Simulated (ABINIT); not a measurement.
Two runs on BAs (P6_3mc).

It takes space group P6_3mc (No. 186, hexagonal). Conventional cell: a = 3.391 Å, b = 3.391 Å, c = 5.610 Å, α = 90.00°, β = 90.00°, γ = 120.00°. B has 4 As at 2.08 to 2.10 Å nearest. Nearest to As lie 4 B at 2.08 to 2.10 Å. Farther neighbours are not listed.

```
B As
1.0
     3.39093    0.00000    0.00000
    -1.69547    2.93663    0.00000
     0.00000    0.00000    5.60955
B As
2 2
Direct
  0.33333 0.66667 0.37468
  0.66667 0.33333 0.87468
  0.33333 0.66667 0.00032
  0.66667 0.33333 0.50032
```

The cell and positions are those that the Materials Project relaxed with its own functionals (PBE, PBE+U or r2SCAN), kept fixed. This is not the form that BAs usually takes at ambient conditions.

The first (ABINIT, G0W0 on LDA, norm-conserving files, 3×3×2 mesh, 94 bands, screening to 130.6 eV, Godby-Needs plasmon pole) moved the gap on the mesh from 1.38 eV to 1.82 eV.

Q: What gap does the second give (ABINIT, evGW on LDA, norm-conserving files, 3×3×2 mesh, 94 bands, screening to 130.6 eV, Godby-Needs plasmon pole, carried to self-consistency)?

1.96 eV, that is +0.15 eV from the first. Updating W too weakens the screening and widens the gap further.

A denser mesh or path gives a starting gap of 1.10 eV: the GW mesh misses a band edge, so its gaps are not the fundamental one.

The 3×3×2 mesh is coarse for this cell, which bears on the long-range parts of exchange and screening.

Measured cost of this study's runs, whether or not they are used above (ABINIT, LDA, BAs, 4 atoms, cutoff 44 Ha), all on 4 MPI ranks of Arm Neoverse V1, shared host:

| run | k-mesh | bands | screening cutoff | frequencies | runs | wall time |
| --- | --- | --- | --- | --- | --- | --- |
| SCF | 6×6×4 | – | – | – | 1 | 43 s |
| states at fixed density | 3×3×2 | 102 | – | – | 1 | 35 s |
| screening | 3×3×2 | 94 | 4.8 Ha | plasmon pole | 1 | 23 s |
| G0W0 self-energy | 3×3×2 | 94 | 4.8 Ha | plasmon pole | 1 | 7.5 s |
| screening, one cycle | 3×3×2 | 94 | 4.8 Ha | plasmon pole | 4 | 11 to 16 s each |
| evGW self-energy, one cycle | 3×3×2 | 94 | 4.8 Ha | plasmon pole | 2 | 46 to 47 s each |

Each time is that of one step. Some steps read the files of earlier runs, which need not all be listed here.

[Paths, hosts, dates, memory and timing lines, banners, echoed tables and standing remarks are left out of the program output.]

[Logs are printed without paths, hosts, clocks, repeated set-up lines and the standing remarks that a program may print on its own settings, such as how far it seeks lower states.]

[Runs of the session that timed out or met a known fault of the program may be left out.]

[Hosts, paths, dates, database ids (printed as entryN), source tags and the programs' standing remarks are cut or masked in the printed files.]

[G0W0 gaps are taken among the corrected bands and points alone; a level outside them can change the order at an edge.]

[Where the unnamed code stands beside ABINIT at settings called matched, ABINIT's density can come from a denser mesh and the files from another edition; pairs whose starting gaps differed by over 0.03 eV were left out, so agreement reads better than it is.]
